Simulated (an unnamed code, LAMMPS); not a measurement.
## Molecular dynamics of glassy 61Al2O3-39P2O5 (mol %) (104 atoms)

How do the atoms of glassy 61Al2O3-39P2O5 (mol %) (104 atoms) move, and what local order do they keep?

Calculated with the unnamed code; Kohn-Sham DFT, PBE, PAW (set soft_2), plane waves.

## 1. Starting point

The cell holds 104 atoms: 22 Al, 14 P and 68 O. Its edges and angles: a = 10.807 Å, b = 10.807 Å, c = 10.807 Å, α = 90.0°, β = 90.0°, γ = 90.0°. 104 atoms (22 Al, 14 P, 68 O) placed at random at 2.66 g/cm³, melted at 4000 K for 10 ps at fixed volume with the Morse and Coulomb pair potential with partial charges (Pedone, Malavasi, Menziani, Cormack and Segre, J. Phys. Chem. B 110, 11780 (2006)). Quenched from 4000 K to 300 K at 50 K/ps and fixed volume, held 10 ps at zero pressure.

Limits known from the start: The quench rate of 50 K/ps is orders of magnitude faster than experiment, which tends to freeze in extra defects. The starting topology of bonds comes from the classical model. The Brillouin zone is sampled at Γ only, in a cell whose shortest periodic width is 11 Å.

## 2. Making the structure

A classical potential supplies the starting structure, since it reaches far longer times than DFT.

This step: classical MD, Morse and Coulomb pair potential with partial charges (Pedone, Malavasi, Menziani, Cormack and Segre, J. Phys. Chem. B 110, 11780 (2006)) (LAMMPS 22 Jul 2025 - Update 4).

in.lmp

```
# melt-quench of Al22P14O68
units metal
atom_style charge
boundary p p p
region box block 0 10.9653 0 10.9653 0 10.9653
create_box 3 box
mass 1 26.9815   # Al
mass 2 30.9738   # P
mass 3 15.9990   # O
create_atoms 1 random 22 624617 NULL overlap 1.5 maxtry 2000
create_atoms 2 random 14 624624 NULL overlap 1.5 maxtry 2000
create_atoms 3 random 68 624631 NULL overlap 1.5 maxtry 2000
pair_style hybrid/overlay pedone 5.5 coul/long 8.0
pair_coeff * * coul/long
pair_coeff 1 3 pedone 0.361581 1.900442 2.164818 0.9   # Al-O
pair_coeff 2 3 pedone 0.831326 2.585833 1.800790 1   # P-O
pair_coeff 3 3 pedone 0.042395 1.379316 3.618701 22   # O-O
set type 1 charge 1.8
set type 2 charge 3
set type 3 charge -1.2
kspace_style pppm 1.0e-4
neigh_modify delay 0 every 1 check yes
thermo_style custom step time temp pe press density
thermo_modify norm yes
timestep 0.002
thermo 100
min_style cg
minimize 1e-4 1e-4 200 2000
reset_timestep 0
velocity all create 4000 624618 mom yes dist gaussian
fix lim all nve/limit 0.05
fix lan all langevin 4000 4000 0.2 624619 zero yes
thermo 500
run 1000 post no
# [... 7 lines left out ...]
fix md all nvt temp 4000 300 0.2
run 37000 post no
unfix md
thermo 1666
fix md all npt temp 300 300 0.2 iso 0 0 2
run 5000 post no
unfix md
write_dump all custom glass.dump id type xs ys zs modify sort id
```

Run with:

```console
> lmp -in in.lmp -log none -nocite
```

Numbers of over 12 decimals in the logs are rounded to 6 here.

Output:

```text
LAMMPS (22 Jul 2025 - Update 4)
Created orthogonal box = (0 0 0) to (10.9653 10.9653 10.9653)
Created 22 atoms
Created 14 atoms
Created 68 atoms
PPPM initialization ...
  G vector (1/distance) = 0.38173902
  grid = 12 12 12
  estimated relative force accuracy = 7.0637898e-05
   Step          Time           Temp          PotEng         Press         Density
         0   0              0              1.5755064      929134.56      2.6639763
        85   0.17           0             -17.715493     -17369.001      2.6639763
Minimization stats:
  Stopping criterion = energy tolerance
[... 17 lines left out ...]
[... 1 line left out ...]
   Step          Time           Temp          PotEng         Press         Density
[... 12 lines left out ...]
   Step          Time           Temp          PotEng         Press         Density
[... 1 line left out ...]
     43316   86.632         362.83104     -17.98214      -8546.3664      2.7262387
     44982   89.964         319.35832     -17.984511     -1038.0019      2.7781148
     46648   93.296         283.46602     -17.99034       5430.6372      2.7798335
     48000   96             321.66573     -17.984609     -5761.5704      2.7829045
```

## 3. Dynamics at 600 K

A Nosé–Hoover thermostat steers the temperature while disturbing the dynamics little. The time step is 1.0 fs.

input.yaml

```yaml
crystal:
  lattice:
    - [10.80682, 0.0, 0.0]
    - [0.0, 10.80682, 0.0]
    - [0.0, 0.0, 10.80682]
  atoms:
    - { symbol: Al, position: [0.1666, 0.14787, 0.24229] }
    - { symbol: Al, position: [0.87928, 0.98925, 0.90526] }
    - { symbol: Al, position: [0.55401, 0.47186, 0.00779] }
    - { symbol: Al, position: [0.96797, 0.77766, 0.11205] }
    - { symbol: Al, position: [0.35962, 0.897, 0.83688] }
    - { symbol: Al, position: [0.43703, 0.17078, 0.84214] }
    - { symbol: Al, position: [0.45301, 0.8343, 0.44385] }
    - { symbol: Al, position: [0.64194, 0.99588, 0.48515] }
    - { symbol: Al, position: [0.4656, 0.52463, 0.46776] }
    - { symbol: Al, position: [0.9393, 0.03565, 0.37523] }
    - { symbol: Al, position: [0.89202, 0.26683, 0.22994] }
    - { symbol: Al, position: [0.08491, 0.13533, 0.58501] }
    - { symbol: Al, position: [0.01673, 0.77736, 0.67908] }
    - { symbol: Al, position: [0.63311, 0.80222, 0.81955] }
    - { symbol: Al, position: [0.8447, 0.9988, 0.65688] }
    - { symbol: Al, position: [0.7444, 0.74511, 0.5742] }
    - { symbol: Al, position: [0.52733, 0.77057, 0.07995] }
    - { symbol: Al, position: [0.36461, 0.04478, 0.59215] }
    - { symbol: Al, position: [0.88054, 0.44758, 0.70646] }
    - { symbol: Al, position: [0.91088, 0.51013, 0.14578] }
    - { symbol: Al, position: [0.33244, 0.582, 0.08484] }
    - { symbol: Al, position: [0.72063, 0.86928, 0.25813] }
    - { symbol: P, position: [0.23969, 0.65522, 0.80864] }
    - { symbol: P, position: [0.16419, 0.85094, 0.44116] }
    - { symbol: P, position: [0.6004, 0.25212, 0.20384] }
    - { symbol: P, position: [0.0347, 0.3922, 0.45971] }
    - { symbol: P, position: [0.39076, 0.25505, 0.40506] }
    - { symbol: P, position: [0.69418, 0.2278, 0.66766] }
    - { symbol: P, position: [0.80071, 0.6088, 0.93162] }
    - { symbol: P, position: [0.24681, 0.89306, 0.09252] }
    - { symbol: P, position: [0.41941, 0.43685, 0.74613] }
    - { symbol: P, position: [0.15504, 0.59135, 0.301] }
    - { symbol: P, position: [0.68647, 0.60855, 0.31379] }
    - { symbol: P, position: [0.25284, 0.30004, 0.02183] }
    - { symbol: P, position: [0.02473, 0.24116, 0.85217] }
    - { symbol: P, position: [0.62549, 0.03159, 0.03189] }
    - { symbol: O, position: [0.59054, 0.51236, 0.35407] }
    - { symbol: O, position: [0.28701, 0.17906, 0.34486] }
    - { symbol: O, position: [0.94049, 0.87657, 0.99223] }
    - { symbol: O, position: [0.49765, 0.82494, 0.90952] }
    - { symbol: O, position: [0.48166, 0.61161, 0.06303] }
    - { symbol: O, position: [0.30791, 0.76894, 0.75752] }
    - { symbol: O, position: [0.71309, 0.71777, 0.92476] }
    - { symbol: O, position: [0.13538, 0.81294, 0.12236] }
    - { symbol: O, position: [0.06087, 0.92324, 0.38527] }
    - { symbol: O, position: [0.49997, 0.45258, 0.86187] }
    - { symbol: O, position: [0.99654, 0.13601, 0.26233] }
    - { symbol: O, position: [0.74084, 0.92526, 0.80068] }
    - { symbol: O, position: [0.9412, 0.36469, 0.35971] }
    - { symbol: O, position: [0.22767, 0.01284, 0.1635] }
    - { symbol: O, position: [0.15664, 0.72296, 0.36048] }
    - { symbol: O, position: [0.2627, 0.91491, 0.95415] }
    - { symbol: O, position: [0.27837, 0.57077, 0.23375] }
    - { symbol: O, position: [0.44135, 0.6706, 0.46205] }
    - { symbol: O, position: [0.04815, 0.57392, 0.21283] }
    - { symbol: O, position: [0.9623, 0.91766, 0.73284] }
    - { symbol: O, position: [0.4153, 0.18341, 0.52178] }
    - { symbol: O, position: [0.57567, 0.90599, 0.35751] }
    - { symbol: O, position: [0.90787, 0.62229, 0.02322] }
    - { symbol: O, position: [0.85376, 0.80322, 0.21782] }
    - { symbol: O, position: [0.36718, 0.04187, 0.7623] }
    - { symbol: O, position: [0.12013, 0.49926, 0.40421] }
    - { symbol: O, position: [0.56136, 0.35064, 0.11703] }
    - { symbol: O, position: [0.2029, 0.03503, 0.56438] }
    - { symbol: O, position: [0.93851, 0.34439, 0.82016] }
    - { symbol: O, position: [0.80708, 0.14734, 0.72367] }
    - { symbol: O, position: [0.71495, 0.5121, 0.99288] }
    - { symbol: O, position: [0.79095, 0.00944, 0.33057] }
    - { symbol: O, position: [0.79128, 0.55012, 0.24022] }
    - { symbol: O, position: [0.92161, 0.35912, 0.10375] }
    - { symbol: O, position: [0.72192, 0.68007, 0.42901] }
    - { symbol: O, position: [0.37328, 0.39143, 0.4241] }
    - { symbol: O, position: [0.48246, 0.46214, 0.62238] }
    - { symbol: O, position: [0.50089, 0.24742, 0.31018] }
    - { symbol: O, position: [0.12569, 0.80153, 0.56882] }
    - { symbol: O, position: [0.35856, 0.21655, 0.98975] }
    - { symbol: O, position: [0.10821, 0.66351, 0.76519] }
    - { symbol: O, position: [0.25504, 0.64675, 0.94957] }
    [... 20 atom lines left out ...]
    - { symbol: O, position: [0.7473, 0.35732, 0.64764] }
    - { symbol: O, position: [0.89002, 0.71328, 0.61543] }
    - { symbol: O, position: [0.58753, 0.22539, 0.75557] }
    - { symbol: O, position: [0.36498, 0.82463, 0.13082] }
    - { symbol: O, position: [0.59363, 0.12958, 0.13456] }
    - { symbol: O, position: [0.14348, 0.29143, 0.92791] }
kpoints:
  mp_grid: { grid: [1, 1, 1] }
hamiltonian:
  xc: pbe
scf:
  occupations: { method: fixed }
output:
  forces: true
md:
  timestep: 1.0
  n_steps: 200
  ensemble: nvt_nose_hoover
  temperature: 600
  initial_velocities: maxwell_boltzmann
  seed: 2346
```

Run with:

```console
> dft run input.yaml --threads 4 --pin off --max-ram 8192MiB --backend cpu --events-out ev --progress --plain --runs-dir out
```

Output:

```text
Warning: md: disabling space-group detection — thermal motion breaks the input geometry's symmetry, so no spatial operation reduces the k-mesh or symmetrises the density; time reversal is kept, so that k and −k are solved as one point where they differ and the mesh holds both, and exact exchange and, on two spinor components, a DFT+U term hold to it where the run has them: [...]
Engine: dft, x86_64-unknown-linux-gnu
Pseudopotentials: kind: paw
Pseudopotential: Al, paw, valence charge 3, recommended cutoff 420 eV (normal), Al.paw
Pseudopotential: P, paw, valence charge 5, recommended cutoff 420 eV (normal), P.paw
Pseudopotential: O, paw, valence charge 6, recommended cutoff 420 eV (normal), O.paw
[... 5 lines on functional and potentials left out ...]
Crystal: 104 atoms, lattice volume = 1262.100 Å³
Basis set: ecut = 420 eV, 24837 PW (Γ), exchange–correlation on 150×150×150 points (8 copies of the dense FFT grid, shifted against one another)
Bands: 376, of which v1, the nominal top of the filled ones, is band 272 counted from 1 (271 counted from 0)
Symmetry: 1 space group operations
k-points: 1
[... 7 lines on functional and potentials left out ...]
Initial density: superposition of atomic densities (neutral atoms: chi_scale 0, normalization atom), corrected by the library's trained network
Initial wavefunctions: pseudopotential atomic-orbital guess
Functional: x = pbe(κ = 0.804, μ = 0.219515), c = pbe(β = 0.066725)
SCF iter   1: F=—  HF=-61076.202616 eV  |F-HF|=—  |Δ(HF+E_count)|=         —  Δρ=3.59e-3  dr2=2.91e-1  ethr=1.77e-3  ⟨swp⟩=7.0  Hψ=1377  notcnv=0  defer=101
preconditioner: auto → Resta (q_TF=auto, 2.371 Å⁻¹)  ε∞=3.2  [insulator: Δε(μ)=2.989 eV  Ē_g=16.514 eV  n_scr=256 (ndim 8)  ℏωp=24.4 eV  f_vac=0.111  ε∞_Penn≈3.2]
SCF iter   2: F=—  HF=-61076.154806 eV  |F-HF|=—  |Δ(HF+E_count)|=   4.78e-2  Δρ=1.98e-3  dr2=6.52e-2  ethr=5.35e-5  ⟨swp⟩=3.0  Hψ=655  notcnv=0  defer=102
SCF iter   3: F=—  HF=-61076.146087 eV  |F-HF|=—  |Δ(HF+E_count)|=   8.72e-3  Δρ=8.24e-4  dr2=1.95e-2  ethr=1.20e-5  ⟨swp⟩=4.0  Hψ=491  notcnv=0  defer=81
automatic band count: iteration 3 solves 355 bands in place of 376: the levels show a gap, and the empty bands left out lie too high to hold charge; the band table lists the bands solved (type scf.n_extra_bands for more)
SCF iter   4: F=—  HF=-61076.141559 eV  |F-HF|=—  |Δ(HF+E_count)|=   4.53e-3  Δρ=3.34e-4  dr2=1.38e-3  ethr=3.58e-6  ⟨swp⟩=4.0  Hψ=549  notcnv=0  defer=81
SCF iter   5: F=—  HF=-61076.141521 eV  |F-HF|=—  |Δ(HF+E_count)|=   3.78e-5  Δρ=1.85e-4  dr2=3.41e-4  ethr=2.54e-7  ⟨swp⟩=3.0  Hψ=642  notcnv=0  defer=81
SCF iter   6: F=—  HF=-61076.141526 eV  |F-HF|=—  |Δ(HF+E_count)|=   4.81e-6  Δρ=4.50e-5  dr2=2.10e-5  ethr=6.27e-8  ⟨swp⟩=3.0  Hψ=494  notcnv=0  defer=81
SCF iter   7: F=—  HF=-61076.140100 eV  |F-HF|=—  |Δ(HF+E_count)|=   1.43e-3  Δρ=1.86e-5  dr2=3.86e-6  ethr=3.86e-9  ⟨swp⟩=3.0  Hψ=789  notcnv=0  defer=81
SCF iter   8: F=—  HF=-61076.140102 eV  |F-HF|=—  |Δ(HF+E_count)|=   2.07e-6  Δρ=8.95e-6  dr2=7.83e-7  ethr=7.10e-10  ⟨swp⟩=2.0  Hψ=503  notcnv=0  defer=81
SCF iter   9: F=-61076.140102 eV  HF=-61076.140102 eV  |F-HF|=3.47e-8  |Δ(HF+E_count)|=   2.67e-7  Δρ=2.37e-6  dr2=6.23e-8  ethr=1.84e-11  ⟨swp⟩=5.0  Hψ=1398  notcnv=0
SCF 1 converged in 9 iterations: F = -61076.140102 eV  dr2 = 6.23e-8
  greatest PAW one-centre occupation: 0.872 electrons in one spin orbital (limit 2), on the O atom at site 95 (counted from 0), in its partial waves of l = 0
md step     0: t =     0.00 fs  T =   600.0 K  F+E_penalty+E_count = -61076.14010220 eV  E_kin = 7.988268 eV  conserved = -61068.15183427 eV  (9 SCF iters)
[... from here on, the SCF cycles and remarks between the steps are left out ...]
md step     1: t =     1.00 fs  T =   593.9 K  F+E_penalty+E_count = -61076.05794119 eV  E_kin = 7.906871 eV  conserved = -61068.15107256 eV  (9 SCF iters)
md step     2: t =     2.00 fs  T =   590.1 K  F+E_penalty+E_count = -61076.00708468 eV  E_kin = 7.856793 eV  conserved = -61068.15031131 eV  (9 SCF iters)
md step     3: t =     3.00 fs  T =   589.6 K  F+E_penalty+E_count = -61075.99958543 eV  E_kin = 7.849944 eV  conserved = -61068.14970266 eV  (9 SCF iters)
md step     4: t =     4.00 fs  T =   593.0 K  F+E_penalty+E_count = -61076.04474714 eV  E_kin = 7.895455 eV  conserved = -61068.14942127 eV  (8 SCF iters)
md step     5: t =     5.00 fs  T =   600.7 K  F+E_penalty+E_count = -61076.14635649 eV  E_kin = 7.996947 eV  conserved = -61068.14962465 eV  (4 SCF iters)
md step     6: t =     6.00 fs  T =   612.2 K  F+E_penalty+E_count = -61076.30035710 eV  E_kin = 8.150267 eV  conserved = -61068.15038940 eV  (4 SCF iters)
md step     7: t =     7.00 fs  T =   626.6 K  F+E_penalty+E_count = -61076.49380295 eV  E_kin = 8.342489 eV  conserved = -61068.15166447 eV  (4 SCF iters)
md step     8: t =     8.00 fs  T =   642.4 K  F+E_penalty+E_count = -61076.70573072 eV  E_kin = 8.552795 eV  conserved = -61068.15326435 eV  (3 SCF iters)
md step     9: t =     9.00 fs  T =   657.6 K  F+E_penalty+E_count = -61076.91021332 eV  E_kin = 8.755516 eV  conserved = -61068.15487942 eV  (3 SCF iters)
md step    10: t =    10.00 fs  T =   670.4 K  F+E_penalty+E_count = -61077.08125677 eV  E_kin = 8.924985 eV  conserved = -61068.15613595 eV  (9 SCF iters)
md step    11: t =    11.00 fs  T =   679.1 K  F+E_penalty+E_count = -61077.19848641 eV  E_kin = 9.041103 eV  conserved = -61068.15671498 eV  (4 SCF iters)
md step    12: t =    12.00 fs  T =   683.1 K  F+E_penalty+E_count = -61077.25199174 eV  E_kin = 9.094078 eV  conserved = -61068.15647035 eV  (4 SCF iters)
md step    13: t =    13.00 fs  T =   682.5 K  F+E_penalty+E_count = -61077.24460532 eV  E_kin = 9.086647 eV  conserved = -61068.15548687 eV  (4 SCF iters)
md step    14: t =    14.00 fs  T =   678.5 K  F+E_penalty+E_count = -61077.19057426 eV  E_kin = 9.032759 eV  conserved = -61068.15407027 eV  (3 SCF iters)
md step    15: t =    15.00 fs  T =   672.5 K  F+E_penalty+E_count = -61077.11083935 eV  E_kin = 8.952944 eV  conserved = -61068.15264907 eV  (3 SCF iters)
md step    16: t =    16.00 fs  T =   666.1 K  F+E_penalty+E_count = -61077.02648708 eV  E_kin = 8.867917 eV  conserved = -61068.15161986 eV  (4 SCF iters)
md step    17: t =    17.00 fs  T =   660.4 K  F+E_penalty+E_count = -61076.95267432 eV  E_kin = 8.792626 eV  conserved = -61068.15121050 eV  (4 SCF iters)
md step    18: t =    18.00 fs  T =   655.9 K  F+E_penalty+E_count = -61076.89505886 eV  E_kin = 8.732744 eV  conserved = -61068.15142519 eV  (3 SCF iters)
md step    19: t =    19.00 fs  T =   652.3 K  F+E_penalty+E_count = -61076.84964470 eV  E_kin = 8.684472 eV  conserved = -61068.15207584 eV  (4 SCF iters)
md step    20: t =    20.00 fs  T =   648.7 K  F+E_penalty+E_count = -61076.80554275 eV  E_kin = 8.637216 eV  conserved = -61068.15288059 eV  (8 SCF iters)
md step    21: t =    21.00 fs  T =   644.3 K  F+E_penalty+E_count = -61076.74920559 eV  E_kin = 8.577704 eV  conserved = -61068.15357558 eV  (4 SCF iters)
md step    22: t =    22.00 fs  T =   638.0 K  F+E_penalty+E_count = -61076.66859530 eV  E_kin = 8.494106 eV  conserved = -61068.15397396 eV  (4 SCF iters)
md step    23: t =    23.00 fs  T =   629.4 K  F+E_penalty+E_count = -61076.55623195 eV  E_kin = 8.379060 eV  conserved = -61068.15398521 eV  (3 SCF iters)
[...]
md step   193: t =   193.00 fs  T =   564.1 K  F+E_penalty+E_count = -61077.29206141 eV  E_kin = 7.509866 eV  conserved = -61068.15549963 eV  (4 SCF iters)
md step   194: t =   194.00 fs  T =   555.4 K  F+E_penalty+E_count = -61077.18795921 eV  E_kin = 7.393901 eV  conserved = -61068.15441127 eV  (4 SCF iters)
md step   195: t =   195.00 fs  T =   548.3 K  F+E_penalty+E_count = -61077.10627675 eV  E_kin = 7.300391 eV  conserved = -61068.15354691 eV  (3 SCF iters)
md step   196: t =   196.00 fs  T =   543.9 K  F+E_penalty+E_count = -61077.05982290 eV  E_kin = 7.241919 eV  conserved = -61068.15309860 eV  (3 SCF iters)
md step   197: t =   197.00 fs  T =   542.7 K  F+E_penalty+E_count = -61077.05508961 eV  E_kin = 7.224859 eV  conserved = -61068.15312940 eV  (3 SCF iters)
md step   198: t =   198.00 fs  T =   544.4 K  F+E_penalty+E_count = -61077.09120997 eV  E_kin = 7.248341 eV  conserved = -61068.15357691 eV  (3 SCF iters)
md step   199: t =   199.00 fs  T =   548.7 K  F+E_penalty+E_count = -61077.16092319 eV  E_kin = 7.305195 eV  conserved = -61068.15428647 eV  (4 SCF iters)
md step   200: t =   200.00 fs  T =   554.6 K  F+E_penalty+E_count = -61077.25294816 eV  E_kin = 7.384275 eV  conserved = -61068.15506910 eV  (8 SCF iters)
SCF converged after 8 iterations
Free energy (F): -61077.252948 eV
Harris-Foulkes:  -61077.252948 eV  (|F-HF|=3.13e-8)
Internal energy: -61077.252948 eV  (E = F + TS)
E sigma→0 (E₀):  -61077.252948 eV
Fermi energy:    4.301674 eV
--- Per-component energies (eV) ---
  E_band       = -1976.465289
  E_kinetic    = 13735.065385
  E_local      = -33433.581519  (includes V_loc(G=0)·N_el)
  E_nonlocal   = 3897.778733
  E_hartree    = 12225.948462
  E_xc         = -6808.360856
  E_vxc        = -7963.301649  (∫ρ·V_xc dr)
  E_paw        = -29042.808378  (= ΣΔE_a)
  E_vpaw       = -2664.488972  (= ΣTr[D̂ρ^β])
  E_aug_tail   = 0.171333  (compensation charges beyond the density's cutoff)
  E_ewald      = -21651.466109
  E_smearing   = -0.000000  (= −TS)
  E_closure    = -0.000000  (closes the sum)
  Σ components = -61077.252948   (vs F -61077.252948, Δ=0.00e0)
--- Forces (eV/Å), atoms counted from 1 ---
  atom   1  Al    -0.39149047     0.26852222     0.10625883
  atom   2  Al    -0.18925360    -0.48344669     0.82210620
  atom   3  Al     0.55255945     0.22447020    -1.78030293
  atom   4  Al    -0.18361660    -0.72112194     0.07957494
  atom   5  Al     0.04868228    -0.05826116    -0.18748852
  atom   6  Al     0.51192902    -0.30968457    -0.41181796
  atom   7  Al    -0.55584236    -1.52398502     0.37674004
  atom   8  Al    -0.76465571     2.41831456     0.57060111
  atom   9  Al    -0.00629949    -1.96462861    -1.75164158
  atom  10  Al    -0.47836886     1.35595645     0.21244515
  atom  11  Al     0.01619099    -0.32843340    -0.80147041
  atom  12  Al     0.64474194    -1.57573417     0.19670583
  atom  13  Al     0.69937623     0.36975077    -1.16878536
  atom  14  Al     0.22436079     1.76675221     1.73847527
[...]
atom 103  O      0.48447261     0.34734358    -0.05929119
  atom 104  O     -1.32583013    -0.07713113    -1.18343154
  max |Σ_I F_I| component: 1.42e-4 eV/Å
--- MD trajectory: 200 steps, t = 0.0 → 200.0 fs ---
  final state: T = 554.6 K   F+E_penalty+E_count = -61077.25294816 eV   E_kin = 7.384275 eV
  conserved energy: peak-to-peak 1.177e-2 eV (1.132e-4 eV/atom) over 200.0 fs
```

The job ended after 11 min (4 threads of Intel Xeon 6975P-C (Granite Rapids), shared host; peak memory 1.6 GiB; 43 min of CPU time).

Reading the cycles: dr2 is the Hartree energy of the density residual (eV), the measure of convergence; HF is the Harris–Foulkes estimate of the energy, which meets the free energy F at convergence.

The program notes that it switched symmetry off.

Rows from the run:

```tsv
time (fs)	T (K)	potential (meV/atom)	conserved (meV/atom)
0.0	600	0.0	0.00
13.0	682	-10.6	-0.04
27.0	576	2.8	0.01
40.0	610	-1.9	0.00
53.0	677	-10.8	-0.02
67.0	606	-2.4	0.00
80.0	635	-6.9	-0.02
93.0	576	-0.3	0.00
107.0	679	-14.7	-0.04
120.0	614	-7.8	-0.04
133.0	588	-6.1	-0.05
147.0	659	-17.2	-0.07
160.0	454	7.2	0.00
173.0	572	-9.5	-0.06
187.0	598	-14.7	-0.05
200.0	555	-10.7	-0.03
```

Mean square displacement from the first frame to the last: Al 0.14 Å², P 0.093 Å², O 0.22 Å².

(Continued in part 2 of 2.)

[Logs are printed without paths, hosts, clocks, repeated set-up lines and the standing remarks that a program may print on its own settings, such as how far it seeks lower states.]

[Hosts, paths, dates, database ids (printed as entryN), source tags and the programs' standing remarks are cut or masked in the printed files.]
